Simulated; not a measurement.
## TiNi, mode at q = (0, -0.5, -0.5) of 93.1i cm⁻¹, pattern of space group no. 51: energy from the parent against largest atomic shift, fitted and tested on a withheld row

System: TiNi, mode at q = (0, -0.5, -0.5) of 93.1i cm⁻¹, pattern of space group no. 51, 2 Ti and 2 Ni in the cell. Cell as run: a = 2.970, b = 4.200, c = 4.200 Å, angles 90.0, 90.0, 90.0°, 4 atoms. From the study “TiNi (Pm-3m): a soft mode frozen in”.

Method: DFT PBEsol, scalar-relativistic, plane waves, PAW. Settings shared by all rows: cutoff 420 eV, Methfessel-Paxton occupations, smearing width 0.15 eV. Each path keeps the symmetry of its pattern, so a lower phase may lie along a pattern not tried. The phonon runs are without spin polarisation, although Ni often carries a moment.

Computed values, one withheld:

| largest atomic shift (Å) | energy from the parent (meV/atom) |
| --- | --- |
| 0 | 0.00 |
| 0.04 | -0.67 |
| 0.08 | -2.28 |
| 0.14 | -4.46 |
| 0.22 | ? |
| 0.32 | 23.28 |

**Question.** What energy from the parent should the row at largest atomic shift = 0.22 Å hold? Fit a suitable law to the other rows.

**Law.** Measured from the parent, where it is zero, the energy is expanded in even powers of the amplitude, as for a mode whose two signs are alike. In symbols, E = c2 u² + c4 u⁴ + c6 u⁶, with energy from the parent in meV/atom.

**Fit.** Least squares on 4 rows gives c2 = -425.719, c4 = 10996.2 and c6 = -45104.1.

| largest atomic shift (Å) | computed | fit | computed − fit |
| --- | --- | --- | --- |
| 0.04 | -0.67 | -0.653 | -0.017 |
| 0.08 | -2.28 | -2.286 | 0.006 |
| 0.14 | -4.46 | -4.459 | -0.001 |
| 0.32 | 23.28 | 23.280 | 0.000 |

The quadratic term is negative, so the parent is unstable along this mode; the fit's minimum lies at u = 0.15 Å, 4.53 meV/atom down.

**Prediction.** At largest atomic shift = 0.22 Å the law predicts 0.041 meV/atom. The computed value is -1.30 meV/atom, 1.341 below the prediction. The row lies between fitted rows, so this is an interpolation.

So the prediction fails: the law follows the fitted rows but not this one.

Measured cost of this study's runs, whether or not they are used above (PBEsol, TiNi, cutoff 420 eV), all on 4 threads of Arm Neoverse V2, shared host:

| run | atoms | k-mesh | q-mesh | runs | wall time |
| --- | --- | --- | --- | --- | --- |
| SCF | 2 | 6×6×6 | – | 1 | 0.42 s |
| cell relaxation | 2 | 12×12×12 | – | 2 | 2.4 s each |
| DFPT phonons | 2 | 12×12×12 | – | 1 | 7.3 s |
| DFPT phonons | 2 | 12×12×12 | 4×4×4 | 3 | 3.5 to 4.2 min each |
| SCF | 2 | 12×12×12 | – | 3 | 0.71 to 1.1 s each |
| SCF | 4 | 14×10×10 | – | 7 | 3.8 to 7.4 s each |

[Hosts, paths, dates, database ids (printed as entryN), source tags and the programs' standing remarks are cut or masked in the printed files.]
